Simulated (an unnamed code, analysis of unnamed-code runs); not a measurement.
**Mg_In under the (001) surface of InS: energy against depth**

How does the energy of Mg_In change with depth under the (001) face of InS? Model: a cell of 48 host atoms with 1 In taken out and 1 Mg put in, a symmetric slab with vacuum.

Method: plane-wave PAW DFT, PBEsol; a slab with vacuum, neutral defects, in the unnamed code.

Most raw output is cut from this account.

## Step 1: Set-up

The cell holds 48 atoms: 23 In, 24 S and 1 Mg. Its edges and angles: a = 11.865 Å, b = 9.414 Å, c = 21.000 Å, α = 90.0°, β = 90.0°, γ = 90.0°. It derives from InS (space group Pnnm), repeated 3×2×1. Vacuum lies along c. Nearest the centre at fractional (0.688, 0.579, 0.709): Mg27 at 0.00 Å, S23 at 2.68 Å, S29 at 2.86 Å, S45 at 2.93 Å, In43 at 4.08 Å, S37 at 4.22 Å, In19 at 4.30 Å, In33 at 4.33 Å.

Structure file:

```xyz
48
Lattice="11.8648 0.0000 0.0000 0.0000 9.4139 0.0000 0.0000 0.0000 21.0000" Properties=species:S:1:pos:R:3
In    1.7987    2.8421   11.7655
In    1.8651    1.9574    8.9776
In    3.7815    0.3287   14.1093
In    3.9639    4.7469    6.9009
S     1.8286    1.9092   14.3694
S     1.9571    3.1410    6.5385
S     3.7389    4.3673   12.4771
S     3.8392    0.4171    8.6427
In    2.0494    7.9105   11.6523
In    2.0782    6.3966    9.3227
In    3.3530    4.2269   15.1177
In    4.4750    8.8157    6.3096
S     2.0767    7.7868   14.2700
S     2.3885    6.9464    6.8665
S     4.0816    9.4342   11.6915
S     3.9756    4.6636    9.3733
In    5.7398    2.8885   11.9419
In    5.8134    1.9197    9.1872
In    7.7282    0.2333   14.0799
In    7.8825    4.4965    6.9093
S     5.7783    1.8434   14.4292
S     5.8616    2.9075    6.6463
S     7.7986    4.2659   12.5047
S     7.7027    0.3343    8.5367
In    6.0496    7.7795   11.7114
In    6.0184    6.2092    9.4118
Mg    8.1602    5.4485   14.8799
In    7.4488   10.0316    5.8830
S     6.3361    7.5498   14.2369
S     6.0513    6.4103    6.8181
S     7.9994    9.4321   11.6268
S     8.0058    4.6103    9.3767
In    9.7236    2.7021   11.9154
In    9.7327    1.7663    9.1120
In   11.8380    0.0396   14.0992
In   11.6652    4.3798    6.8805
S     9.8074    1.5881   14.4170
S     9.7501    2.7518    6.6061
S    11.6612    4.2947   12.3237
S    11.7923    0.3584    8.5011
In   10.0113    7.8418   11.5817
In    9.9611    6.2693    9.2984
In   12.2350    5.3244   14.6598
In   11.8744    8.5978    6.1048
S    10.3048    7.2642   14.0375
S    10.0343    6.3521    6.6985
S    11.9278    9.5461   11.6260
S    11.9903    4.7383    9.2931
```

The cell's shortest repeat is 9.4 Å.

## Step 2: The clean slab

The slab is cut stoichiometric, symmetric and without a dipole, at the in-plane lattice of the database's bulk structure, and all its atoms relax. Miller indices refer to pymatgen's conventional standard cell, whose axes can be ordered otherwise than in the space-group symbol.

Input file slab/input.yaml:

```yaml
crystal:
  lattice:
    - [3.954932, 0.0, 0.0]
    - [0.0, 4.706971, 0.0]
    - [0.0, 0.0, 21.0]
  atoms:
    - { symbol: In, position: [0.5, 0.6257491, 0.5605307] }
    - { symbol: In, position: [0.5, 0.3742509, 0.4394693] }
    - { symbol: In, position: [1.0, 0.1257491, 0.6930681] }
    - { symbol: In, position: [1.0, 0.8742509, 0.3069319] }
    - { symbol: S, position: [0.5, 0.4612906, 0.674994] }
    - { symbol: S, position: [0.5, 0.5387094, 0.325006] }
    - { symbol: S, position: [1.0, 0.9612906, 0.5786048] }
    - { symbol: S, position: [1.0, 0.0387094, 0.4213952] }
basis:
  ecutwfc: 420
  xc_grid: 2
hamiltonian:
  xc: pbesol
  pseudopotentials: { kind: paw, paw: { folder: soft_1 }, xc_functional: pbe }
kpoints:
  mp_grid: { grid: [3, 2, 1] }
scf:
  occupations: { method: fermi_dirac, width: 0.01 }
  max_iter: 100
relax:
  f_tol: 0.01
  max_steps: 100
  random_displacement: { amplitude: 0.03, seed: 2432 }
output:
  forces: true
  eigenvalues: true
```

Launch:

```console
dft run input.yaml --threads 32 --pin off --max-ram 84787MiB --backend cuda --events-out ev --progress --plain --runs-dir out --max-vram 78GiB
```

The job ended after 2.7 s (1 × NVIDIA GB200 with 32 threads of Arm Neoverse V2, shared host; peak memory 1 GiB).

Step by step:

| step | energy less that of the first step (eV) | largest force component (eV/Å) |
| --- | --- | --- |
| 1 | 0.0000 | 0.7993 |
| 2 | -0.3392 | 0.2850 |
| 3 | -0.3877 | 0.2159 |
| 4 | -0.4109 | 0.0776 |
| 5 | -0.4127 | 0.0260 |
| 6 | -0.4131 | 0.0161 |
| 7 | -0.4131 | 0.0011 |

The atoms that moved most (Å, from the sites as typed, ahead of the random displacement, the mean shift of all atoms taken out):

| atom | dx | dy | dz | length |
| --- | --- | --- | --- | --- |
| S7 | 0.000 | 0.109 | -0.268 | 0.289 |
| S8 | 0.000 | -0.108 | 0.267 | 0.288 |
| S5 | 0.000 | 0.207 | 0.101 | 0.230 |
| S6 | 0.000 | -0.207 | -0.101 | 0.230 |
| In4 | 0.000 | -0.017 | 0.226 | 0.226 |
| In3 | 0.000 | 0.016 | -0.226 | 0.226 |
| In1 | 0.000 | 0.007 | 0.019 | 0.020 |
| In2 | 0.000 | -0.006 | -0.018 | 0.020 |

With the common shift taken out, atoms move by up to 0.29 Å from the bulk-cut sites, and by up to 0.27 Å along the normal.

On a dense mesh the slab's energy differs by 14 meV an atom, so the sampling is kept; the layers are compared at one sampling, where most of this error should cancel, which was not tested.

## Step 3: Does the supercell reconstruct?

The clean supercell is relaxed from displaced atoms, since a reconstruction that only the larger cell allows would otherwise be counted to the defect.

Input file pristine.relax/input.yaml:

```yaml
crystal:
  lattice:
    - [11.864796, 0.0, 0.0]
    - [0.0, 9.413942, 0.0]
    - [0.0, 0.0, 21.0]
  atoms:
    - { symbol: In, position: [0.16618515, 0.31390054, 0.56116313] }
    - { symbol: In, position: [0.16615717, 0.18673486, 0.4383129] }
    - { symbol: In, position: [0.33288058, 0.06486539, 0.6820508] }
    - { symbol: In, position: [0.3328144, 0.43559471, 0.3173992] }
[... 38 atom lines left out ...]
    - { symbol: In, position: [0.99954724, 0.56486539, 0.6820508] }
    - { symbol: In, position: [0.99948106, 0.93559471, 0.3173992] }
    - { symbol: S, position: [0.83287478, 0.7529042, 0.67950811] }
    - { symbol: S, position: [0.83281955, 0.74768045, 0.31993067] }
    - { symbol: S, position: [0.99952294, 0.99247866, 0.56556315] }
    - { symbol: S, position: [0.99949374, 0.50815476, 0.43384015] }
basis:
  ecutwfc: 420
  xc_grid: 2
hamiltonian:
  xc: pbesol
  pseudopotentials: { kind: paw, paw: { folder: soft_1 }, xc_functional: pbe }
kpoints:
  mp_grid: { grid: [1, 1, 1] }
scf:
  occupations: { method: fermi_dirac, width: 0.01 }
  max_iter: 100
output:
  forces: true
relax:
  f_tol: 0.015
  max_steps: 80
  random_displacement: { amplitude: 0.05, seed: 2441 }
```

Run time: 17 s. Hardware: 1 × NVIDIA GB200 with 32 threads; peak memory 1.2 GiB.

Atoms end at most 1.52 Å from the small cell's positions: the larger cell lets the slab distort, and the defects are built on the new structure.

## Step 4: The defect, layer by layer

Each layer's defect is relaxed from random displacements. Layer 1 is shown in full.

Input file layer1_M1.relax/input.yaml:

```yaml
crystal:
  lattice:
    - [11.864796, 0.0, 0.0]
    - [0.0, 9.413942, 0.0]
    - [0.0, 0.0, 21.0]
  atoms:
    - { symbol: In, position: [0.15160037, 0.30190008, 0.5602598] }
    - { symbol: In, position: [0.15719743, 0.20792945, 0.42750349] }
    - { symbol: In, position: [0.31871541, 0.03491517, 0.67187007] }
    - { symbol: In, position: [0.33409264, 0.50424161, 0.3286134] }
    - { symbol: S, position: [0.15412379, 0.20281072, 0.68425613] }
    - { symbol: S, position: [0.16495081, 0.33365583, 0.31135768] }
    - { symbol: S, position: [0.31512506, 0.46391513, 0.5941483] }
    - { symbol: S, position: [0.3235823, 0.0443047, 0.41155729] }
[... 36 atom lines left out ...]
    - { symbol: S, position: [0.86851501, 0.77164778, 0.66845053] }
    - { symbol: S, position: [0.84571874, 0.67475503, 0.31897572] }
    - { symbol: S, position: [1.00531191, 1.01403548, 0.55361921] }
    - { symbol: S, position: [1.01057973, 0.50332468, 0.44252661] }
basis:
  ecutwfc: 420
  xc_grid: 2
hamiltonian:
  xc: pbesol
  pseudopotentials: { kind: paw, paw: { folder: soft_1 }, xc_functional: pbe }
kpoints:
  mp_grid: { grid: [1, 1, 1] }
magnetization:
  spin_polarized: true
  initial_magnetization: 1
  spin_locking: { lock_magnetization: hard }
scf:
  occupations: { method: fermi_dirac, width: 0.01 }
  max_iter: 100
output:
  forces: true
relax:
  f_tol: 0.03
  max_steps: 90
  random_displacement: { amplitude: 0.05, seed: 2433 }
```

Elapsed: 9.7 s, on 1 × NVIDIA GB200 with 32 threads; peak memory 1.4 GiB; 38 s of CPU time.

Relaxation path:

| step | energy less that of the first step (eV) | largest force component (eV/Å) |
| --- | --- | --- |
| 1 | 0.0000 | 1.3266 |
| 2 | -0.6791 | 1.1662 |
| 3 | -1.0403 | 0.8680 |
| 4 | -1.3024 | 0.6350 |
| 5 | -1.4810 | 0.3961 |
| 6 | -1.5746 | 0.2177 |
| 7 | -1.6157 | 0.1430 |
| 8 | -1.6370 | 0.1120 |
| 9 | -1.6473 | 0.0606 |
| 10 | -1.6189 | 0.1808 |
| 11 | -1.6535 | 0.0140 |

Relaxation step 10 was tried and not accepted.

The atoms that moved most (Å, from the sites as typed, ahead of the random displacement, the mean shift of all atoms taken out):

| atom | dx | dy | dz | length |
| --- | --- | --- | --- | --- |
| Mg27 | 0.059 | 0.517 | -1.064 | 1.185 |
| S23 | 0.017 | -0.439 | 0.377 | 0.579 |
| S13 | -0.098 | 0.102 | 0.195 | 0.242 |
| In43 | 0.202 | -0.083 | -0.094 | 0.238 |
| In3 | -0.144 | 0.091 | 0.116 | 0.206 |
| S45 | 0.035 | -0.173 | -0.077 | 0.193 |
| In11 | 0.177 | -0.021 | 0.032 | 0.181 |
| S5 | -0.062 | 0.151 | -0.008 | 0.163 |

Neighbours of Mg27 at the end:

| atom | distance (Å) |
| --- | --- |
| S23 | 2.368 |
| S45 | 2.406 |
| S29 | 2.409 |
| In41 | 3.504 |
| In25 | 3.596 |
| In19 | 3.785 |
| S31 | 4.072 |
| S39 | 4.114 |

All relaxations:

| layer | depth (Å) | moment (μB) | outcome | structures computed | largest displacement from the input (Å) | time |
| --- | --- | --- | --- | --- | --- | --- |
| 1 | 0.24 | 1 | converged | 11 | 1.18 | 9.7 s |
| 2 | 3.18 | 1 | converged | 22 | 1.88 | 21 s |

The relaxation ends 34 meV an atom lower than the displaced start, with a largest force component of 0.014 eV/Å.

## Step 5: Energies and states

Single points on the relaxed structures give the energies, all at one sampling, and show where the defect's states lie.

Input file layer2_M1.point.pbesol/input.yaml:

```yaml
crystal:
  lattice:
    - [11.864796, 0.0, 0.0]
    - [0.0, 9.413942, 0.0]
    - [0.0, 0.0, 21.0]
  atoms:
    - { symbol: In, position: [0.13891693, 0.30366591, 0.55691084] }
    - { symbol: In, position: [0.16753829, 0.20489695, 0.42641382] }
[... 4 atom lines left out ...]
    - { symbol: S, position: [0.30092793, 0.44956999, 0.59786196] }
[... 7 atom lines left out ...]
    - { symbol: S, position: [0.34959852, 1.0335621, 0.566967] }
    - { symbol: S, position: [0.35933419, 0.48782442, 0.44571585] }
    - { symbol: Mg, position: [0.4514721, 0.27294557, 0.61382523] }
    - { symbol: In, position: [0.50664454, 0.22380972, 0.42079817] }
[... 4 atom lines left out ...]
    - { symbol: S, position: [0.61796335, 0.3991662, 0.57898045] }
[... 24 atom lines left out ...]
    - { symbol: S, position: [1.03106546, 0.53734939, 0.4472695] }
basis:
  ecutwfc: 420
  xc_grid: 2
hamiltonian:
  xc: pbesol
  pseudopotentials: { kind: paw, paw: { folder: soft_1 }, xc_functional: pbe }
kpoints:
  mp_grid: { grid: [1, 1, 1] }
magnetization:
  spin_polarized: true
  initial_magnetization: 1
  spin_locking: { lock_magnetization: hard }
scf:
  occupations: { method: fermi_dirac, width: 0.01 }
  max_iter: 100
output:
  forces: true
  eigenvalues: true
  eigenstates: { localisation: true }
  populations: true
checkpoint:
  write: "../layer2_M1.point.pbesol.run"
  compress: false
  write_wavefunctions: false
  write_every: 100000
```

The job ended after 1.9 s (1 × NVIDIA GB200 with 32 threads; peak memory 1.5 GiB).

States next to the filling edge at the first k-point, on the run's own zero (eigenstates.tsv). The participation number counts the atoms that a state is spread over, of 48; bands count from 0.

| spin | band | energy (eV) | occupation | participation | largest share on | share |
| --- | --- | --- | --- | --- | --- | --- |
| down | 220 | 0.462 | 1.00 | 17.3 | S39 | 0.13 |
| down | 221 | 0.487 | 1.00 | 22.7 | S23 | 0.11 |
| down | 222 | 0.670 | 1.00 | 16.4 | S40 | 0.15 |
| down | 223 | 0.792 | 1.00 | 15.7 | In44 | 0.14 |
| down | 224 | 0.981 | 1.00 | 9.6 | In28 | 0.20 |
| down | 225 | 1.316 | 1.00 | 12.7 | In43 | 0.17 |
| down | 226 | 1.669 | 0.00 | 15.9 | In18 | 0.19 |
| down | 227 | 2.080 | 0.00 | 31.0 | In18 | 0.09 |
| down | 228 | 2.385 | 0.00 | 31.6 | In20 | 0.07 |
| down | 229 | 2.420 | 0.00 | 34.4 | In19 | 0.07 |
| down | 230 | 2.480 | 0.00 | 33.2 | In4 | 0.07 |
| up | 221 | 0.467 | 1.00 | 21.4 | S23 | 0.12 |
| up | 222 | 0.653 | 1.00 | 14.5 | S40 | 0.16 |
| up | 223 | 0.766 | 1.00 | 17.3 | In44 | 0.11 |
| up | 224 | 0.961 | 1.00 | 9.5 | In28 | 0.20 |
| up | 225 | 1.300 | 1.00 | 14.5 | In43 | 0.16 |
| up | 226 | 1.479 | 1.00 | 14.3 | In18 | 0.21 |
| up | 227 | 2.020 | 0.00 | 35.2 | In4 | 0.06 |
| up | 228 | 2.352 | 0.00 | 30.4 | In20 | 0.07 |
| up | 229 | 2.409 | 0.00 | 33.0 | In19 | 0.07 |
| up | 230 | 2.467 | 0.00 | 36.0 | In4 | 0.05 |
| up | 231 | 2.494 | 0.00 | 19.8 | In20 | 0.14 |

Under PBEsol, periodic cell with vacuum at the zone centre alone, the highest filled state is spin up, spread over 14 of 48 atoms, and the lowest empty one, 0.19 eV above it, is spin down, spread over 16 of 48 atoms.

The largest moments in the atoms' spheres: In18 0.12, S24 0.08, S8 0.06, S22 0.05, S14 0.04, S46 0.02 μB.

Against the clean slab and In (body-centred tetragonal) and Mg (hcp):

| layer | depth (Å) | total moment (μB) | formation energy (eV) | against the deepest layer (eV) |
| --- | --- | --- | --- | --- |
| 1 | 0.24 | 1 | -1.27 | 0.15 |
| 2 | 3.18 | 1 | -1.42 | 0.00 |

## Step 6: Results

```yaml
highest_less_deepest_of_the_layers_obtained_pbesol: 0.15 eV
layer_of_the_lowest_energy_pbesol_structures_unlike: 2
```

Under PBEsol Mg_In is 0.15 eV higher in layer 1 than in layer 2, 3.2 Å down. But host atoms moved by over 1.2 Å in layer 2 at 1 μB (1.9 Å): the surface or the defect's shell rebuilt itself there, so the layers are not compared like for like and these differences are no segregation energies. The clean slab's gap at this sampling is 0.78 eV. Limits: neutral states alone; one site a layer, which need not be the same crystallographic site in every layer, at most four layers; one defect on one side of the slab, 9.4 Å from its images and with no dipole correction; the deepest layer of so thin a slab is not yet bulk, and the thickness was not varied; the in-plane lattice is the database's, not relaxed here; no adsorbates, no temperature.

[Logs are printed without paths, hosts, clocks, repeated set-up lines and the standing remarks that a program may print on its own settings, such as how far it seeks lower states.]

[Hosts, paths, dates, database ids (printed as entryN), source tags and the programs' standing remarks are cut or masked in the printed files.]

[Maps of the electrostatic potential energy from the unnamed code leave out the sawtooth potential of an applied field or a dipole correction, so their vacuum need not be flat.]
